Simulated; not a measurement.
# SrO (Fm-3m): I_O, q = −1, part 2 of 2

How does the lattice of SrO (Fm-3m) respond to I_O at charge −1, and which states lie at the filling edge? The model is a cell of 54 host atoms with 1 O taken out and 1 I put in.

Plane-wave PAW DFT, r2SCAN; relaxation and single points of a defect supercell at fixed charge in a uniform background.

So far: The starting structure; Relaxation, r2SCAN.

## Step 3: Levels and charges at this geometry

Level of this step: plane-wave PAW DFT, r2SCAN; single point of a charged defect supercell on the structure relaxed with r2SCAN; PAW set soft_1.

Defect states can disperse in a cell of this size, so the energy is taken again at a 2×2×2 shifted mesh, on the relaxed structure. This run also reports how far each state near the gap is spread, and the spin density at the nuclei.

The sampling is now a 2×2×2 shifted mesh.

qm1_M2.point/input.yaml reads:

```yaml
crystal:
  checkpoint: "../qm1_M2.relax.run"
  host: checkpoint
total_charge: -1
basis:
  ecutwfc: 500
  xc_grid: 2
hamiltonian:
  xc: r2scan
  pseudopotentials: { kind: paw, paw: { folder: soft_1 } }
kpoints:
  mp_grid: { grid: [2, 2, 2], shift: [0.5, 0.5, 0.5] }
magnetization:
  spin_polarized: true
  initial_magnetization: 2
  spin_locking: { lock_magnetization: hard }
scf:
  occupations: { method: fermi_dirac, width: 0.01 }
  max_iter: 100
output:
  forces: true
  eigenvalues: true
  charged_corrections:
    epsilon: 3.86
    static_epsilon: 21.43
    defect_position: [0.666667, 0.666667, 0.333333]
  eigenstates: { localisation: true }
  populations: true
  efg: {}
checkpoint:
  read: "../qm1_M2.relax.run"
  write: "../qm1_M2.point.run"
  compress: false
  write_wavefunctions: false
  write_every: 100000
```

Run with:

```console
$ dft run input.yaml --threads 4 --pin off --max-ram 15073MiB --backend cpu --events-out ev --progress --plain --runs-dir out
```

Numbers of over 12 decimals in the logs are rounded to 6 here.

Log:

```text
[...]
crystal.checkpoint: the structure is that of <dir>, a `relax` run, at its step 6: its result, under r2scan at a charge of -1 e; 54 atoms read, 0 with a starting moment; crystal.structure_sha256 for this input is
Sr, I: output.efg is read without spin–orbit coupling, which moves field gradients at and beside such atoms by some per cent and up to a factor of two; PAW files take it under magnetization.noncollinear and magnetization.spin_orbit
[...]
Crystal: 54 atoms, lattice volume = 927.516 Å³
Basis set: ecut = 500 eV, 23505 PW (Γ), exchange–correlation on 160×160×160 points (8 copies of the dense FFT grid, shifted against one another)
Bands: 277, of which v1, the nominal top of the filled ones, is band 222 counted from 1 (221 counted from 0)
Symmetry: 1 space group operations
[...]
k-points: 4 of 8 (time reversal used)
[...]
Stability of the state it starts from, as read at its close in the collinear treatment: not read, because the mixer in use, unlike msr1, does not test its closes by its own steps (another_mixer); its run was given moments
Starting moments: Σ|m| = 2 μB on 54 of 54 sites; this step starts from the density that it was given
[...]
SCF iter  10: F=-118373.127853 eV  HF=-118373.127853 eV  |F-HF|=3.26e-9  |Δ(HF+E_count)|=   3.44e-8  Δρ=9.09e-7 (↑9.05e-7 ↓9.09e-7)  dr2=1.54e-8  dr2_τ=3.66e-10  dr2_m=1.09e-10  M=2.000 μB ∫|m|=2.235 μB  ethr=9.00e-12  ⟨swp⟩=4.5  Hψ=6564  notcnv=0
SCF 1 converged in 10 iterations: F = -118373.127853 eV  dr2 = 1.54e-8
[...]
this state was not tested for a lower state beside it, because the mixer in use, unlike msr1, does not test its closes by its own steps (another_mixer; see scf.mixing.algorithm and scf.lower_state_search)
SCF converged after 10 iterations
Magnetization: 2.0000 μB (223.0000 up, 221.0000 down)
Absolute magnetization: 2.2260 μB (∫|ρ↑−ρ↓|, with the PAW one-centre terms)
[...]
Per-site moments (μB) at R_I (Å): [(0.018504, 1.052637), (-0.00222417, 0.965730), (0.018532, 1.052719), [... 51 left out ...]
Free energy (F): -118373.127853 eV
[...]
Internal energy: -118373.121160 eV  (E = F + TS)
E sigma→0 (E₀):  -118373.124506 eV
Entropy (-TS):   -0.006694 eV (-0.124 meV/atom)
Fermi energy:    12.089839 (↑ 12.363613, ↓ 9.802813) eV
[...]
--- Forces (eV/Å), atoms counted from 1 ---
  atom   1  Sr    -0.03372384    -0.03354509     0.05515943
  atom   2  O      0.00903369     0.01350287    -0.02235875
  [... 24 atoms left out ...]
  atom  27  Sr    -0.03888233    -0.03642729     0.09894733
  [... 3 atoms left out ...]
  atom  31  Sr    -0.03743359     0.09660740    -0.03728442
  [... 1 atom left out ...]
  atom  33  Sr    -0.09929098     0.03405107     0.04123195
  atom  34  O      0.07968213    -0.04118931    -0.03825547
  [... 1 atom left out ...]
  atom  36  O      0.01828412     0.00074767    -0.02030611
  [... 6 atoms left out ...]
  atom  43  Sr     0.09796046    -0.03608418    -0.04067900
  [... 1 atom left out ...]
  atom  45  Sr     0.03529340    -0.09650004     0.03627530
  [... 3 atoms left out ...]
  atom  49  Sr     0.03541833     0.03479416    -0.09664849
  [... 2 atoms left out ...]
  atom  52  I     -0.00033855     0.00020189    -0.00182194
  [... 1 atom left out ...]
  atom  54  O      0.03885447     0.04161414    -0.07748703
  max |Σ_I F_I| component: 5.23e-3 eV/Å
--- PAW observables at the nuclei: V_zz in 10²¹ V/m², potentials from the cell's mean, atoms counted from 1 ---
  [... 52 lines on atoms farther from the defect left out ...]
  atom  27  Sr V_zz =    -4.866907   η = 0.0505   by run symmetry: allowed
            electrostatic potential = -5511.689444 V   contact ρ = 414136.527887 e/Å³   contact ρ_s (e/Å³): all electrons -0.182621, valence -0.201328
  [... 6 lines on atoms farther from the defect left out ...]
  atom  31  Sr V_zz =    -4.873699   η = 0.0468   by run symmetry: allowed
[...]
atom  33  Sr V_zz =    -4.862514   η = 0.0514   by run symmetry: allowed
[...]
atom  34  O  V_zz =    +0.441897   η = 0.1630   by run symmetry: allowed
[...]
atom  36  O  V_zz =    +0.363127   η = 0.0119   by run symmetry: allowed
[...]
atom  43  Sr V_zz =    -4.851278   η = 0.0511   by run symmetry: allowed
[...]
atom  45  Sr V_zz =    -4.868122   η = 0.0445   by run symmetry: allowed
[...]
atom  49  Sr V_zz =    -4.871372   η = 0.0492   by run symmetry: allowed
[...]
atom  52  I  V_zz =    -0.460492   η = 0.0448   by run symmetry: allowed
[...]
atom  54  O  V_zz =    +0.442560   η = 0.1675   by run symmetry: allowed
[...]
--- Charged-cell corrections in eV (Makov–Payne, q = -1.000 e, ε = 3.860 of the electrons, 21.430 with the ions) ---
[...]
E_corr1          = +0.552417  (monopole, q²α_M/2εL)
  F Makov-Payne    = n/a  (the rows are of the electrons' constant alone; dft place-levels tells what screens the charge)
[...]
--- Band table (eV; the first three rows and the last of 8) ---
[...]
[... further k-points left out ...]
--- Löwdin populations: 54 sites ---
  site symbol       q [e]    m [muB]
     0     Sr      8.3283     0.0019
     1      O      7.3855    -0.0035
  [... 24 atoms left out ...]
    26     Sr      8.3299     0.0023
  [... 3 atoms left out ...]
    30     Sr      8.3299     0.0023
  [... 1 atom left out ...]
    32     Sr      8.3299     0.0023
    33      O      7.3714    -0.0032
  [... 1 atom left out ...]
    35      O      7.3721    -0.0039
  [... 6 atoms left out ...]
    42     Sr      8.3299     0.0023
  [... 1 atom left out ...]
    44     Sr      8.3299     0.0023
  [... 3 atoms left out ...]
    48     Sr      8.3299     0.0023
  [... 2 atoms left out ...]
    51      I     17.5572    -0.0049
  [... 1 atom left out ...]
    53      O      7.3714    -0.0032
  spilling = 0.022023 (of n_electrons = 444.000000)
```

It took 2 min on 4 threads of Intel Xeon 6975P-C (Granite Rapids), shared host; peak memory 6.7 GiB.

Under r2SCAN at a 2×2×2 shifted mesh the largest force component on this structure is 0.10 eV/Å.

From eigenstates.tsv, first k-point; energies on the run's zero. The participation number counts the atoms that a state is spread over, of 54; bands count from 0.

| spin | band | energy (eV) | occupation | participation | largest share on | share |
| --- | --- | --- | --- | --- | --- | --- |
| down | 215 | 7.697 | 1.00 | 20.0 | O4 | 0.08 |
| down | 216 | 7.699 | 1.00 | 19.3 | O6 | 0.09 |
| down | 217 | 7.718 | 1.00 | 18.6 | O26 | 0.10 |
| down | 218 | 7.719 | 1.00 | 18.2 | O26 | 0.10 |
| down | 219 | 7.793 | 1.00 | 20.8 | O6 | 0.07 |
| down | 220 | 7.793 | 1.00 | 20.8 | O6 | 0.07 |
| down | 221 | 12.007 | 0.00 | 48.2 | Sr45 | 0.03 |
| down | 222 | 12.008 | 0.00 | 48.2 | Sr33 | 0.03 |
| down | 223 | 12.144 | 0.00 | 44.7 | I52 | 0.05 |
| down | 224 | 12.456 | 0.00 | 45.7 | I52 | 0.04 |
| down | 225 | 12.457 | 0.00 | 45.7 | I52 | 0.04 |
| up | 220 | 7.795 | 1.00 | 20.8 | O6 | 0.07 |
| up | 221 | 11.907 | 1.00 | 47.9 | Sr45 | 0.03 |
| up | 222 | 11.909 | 1.00 | 47.9 | I52 | 0.03 |
| up | 223 | 12.051 | 1.00 | 43.6 | I52 | 0.06 |
| up | 224 | 12.354 | 0.72 | 45.5 | I52 | 0.04 |
| up | 225 | 12.355 | 0.70 | 45.5 | I52 | 0.04 |
| up | 226 | 12.690 | 0.00 | 47.1 | Sr7 | 0.03 |
| up | 227 | 12.764 | 0.00 | 52.7 | Sr31 | 0.02 |
| up | 228 | 13.006 | 0.00 | 49.1 | Sr31 | 0.03 |
| up | 229 | 13.007 | 0.00 | 49.1 | Sr13 | 0.03 |
| up | 230 | 13.150 | 0.00 | 49.7 | I52 | 0.03 |

Valence electrons by atom (Löwdin), nearest atoms first, with the excess over far atoms of the same element, which can also hold differences between inequivalent host sites (the log counts sites from 0):

| atom | distance from the centre (Å) | electrons | excess |
| --- | --- | --- | --- |
| I52 | 0.01 | 17.557 | - |
| Sr33 | 2.90 | 8.330 | 0.002 |
| Sr27 | 2.90 | 8.330 | 0.002 |
| Sr45 | 2.90 | 8.330 | 0.002 |
| Sr31 | 2.90 | 8.330 | 0.002 |
| Sr49 | 2.91 | 8.330 | 0.002 |
| Sr43 | 2.91 | 8.330 | 0.002 |
| O54 | 3.67 | 7.371 | -0.007 |

The atoms' spheres hold 0.45 of the 2 μB, none over 0.02 μB.

Isotropic hyperfine couplings from the contact spin densities (Fermi contact term with core polarisation, no dipolar part), the largest:

| atom | isotope | distance from the centre (Å) | contact spin density (e/Å³) | A (MHz) |
| --- | --- | --- | --- | --- |
| I52 | 127I | 0.01 | -0.912 | -60.9 |
| Sr45 | 87Sr | 2.90 | -0.183 | 2.6 |
| Sr27 | 87Sr | 2.90 | -0.183 | 2.6 |
| Sr49 | 87Sr | 2.91 | -0.183 | 2.6 |
| Sr31 | 87Sr | 2.90 | -0.182 | 2.6 |
| Sr33 | 87Sr | 2.90 | -0.182 | 2.6 |
| Sr43 | 87Sr | 2.91 | -0.182 | 2.6 |
| Sr11 | 87Sr | 5.76 | -0.140 | 2.0 |
| Sr17 | 87Sr | 5.76 | -0.140 | 2.0 |
| Sr3 | 87Sr | 5.76 | -0.139 | 2.0 |

From the caveats of place-levels on the r2SCAN run of this state at a 2×2×2 shifted mesh, each cut to its opening words:

- charge −1 (2 μB): it parts from the run at its places by a charge that spreads by about 3.3 Å along one vector (1.5 Å or more is wide), by its potential at epsilon 3.86, taken [...]
- charge −1 (2 μB): its alignment with the host at atomic sites is doubtful: the cell is too small to show whether the defect's potential has decayed: take a larger one
- charge −1 (2 μB): its moments are held at its close (magnetization.spin_locking), by a field of 0.274 eV a Bohr magneton, and its energy and levels are of the state that this [...]
- charge −1 (2 μB): flagged: stability check not made

## Step 4: What came out

| Property | Result |
| --- | --- |
| charge | −1 |
| total moment | 2.00 μB, locked in the input |
| energy over the lowest state of this charge, uncorrected | 0.33 eV |
| energy gained in the first finished relaxation of this state as set up | 5.17 eV, from the randomly displaced start |
| largest displacement from the ideal sites | 0.32 Å |
| neighbours of I52 | Sr 2.90, Sr 2.90, Sr 2.90, Sr 2.90, Sr 2.90, Sr 2.90 Å |
| move of I52 off its site | 0.00 Å |
| states at the filling edge | filled in part |

At charge −1 the cell relaxes by 5.17 eV from its start (a figure that depends in part on that start) in its first finished relaxation; after the last one (r2SCAN) atoms stand up to 0.32 Å from the ideal sites. place-levels (r2SCAN) holds charge −1 at 0 μB (lowest) and 2 μB (0.34 eV over the lowest), and puts (0/−1) at 3.85 eV (with band filling) above the valence top, with a gap of 3.80 eV. Another run of this charge, with another spin or start, lies 0.33 eV lower under r2SCAN at a 2×2×2 shifted mesh, so this is not the ground state. The energy fell by 5.168 eV from the randomly displaced start; against the sites as typed, Sr43 ends farthest off, by 0.32 Å, once the mean shift is taken out. Under r2SCAN at a 2×2×2 shifted mesh, some levels at the filling edge are filled in part, under a smearing of 0.01 eV. Under r2SCAN the spin or a carrier reads as spread out; as far as it is, those hyperfine couplings shrink as the cell grows and aren't those of a centre alone. What this leaves open: r2SCAN makes the gap too small and tends to spread out bound carriers; spin–orbit coupling, which can matter with heavy atoms, is left out.

[Logs are printed without paths, hosts, clocks, repeated set-up lines and the standing remarks that a program may print on its own settings, such as how far it seeks lower states.]

[Hosts, paths, dates, database ids (printed as entryN), source tags and the programs' standing remarks are cut or masked in the printed files.]

[A defect's name tells the site on which it was built; relaxed atoms can leave that site.]

[For some hosts the program warned that the k-mesh of the response run may be too coarse for force constants and the static dielectric constant; such warnings are not shown here.]
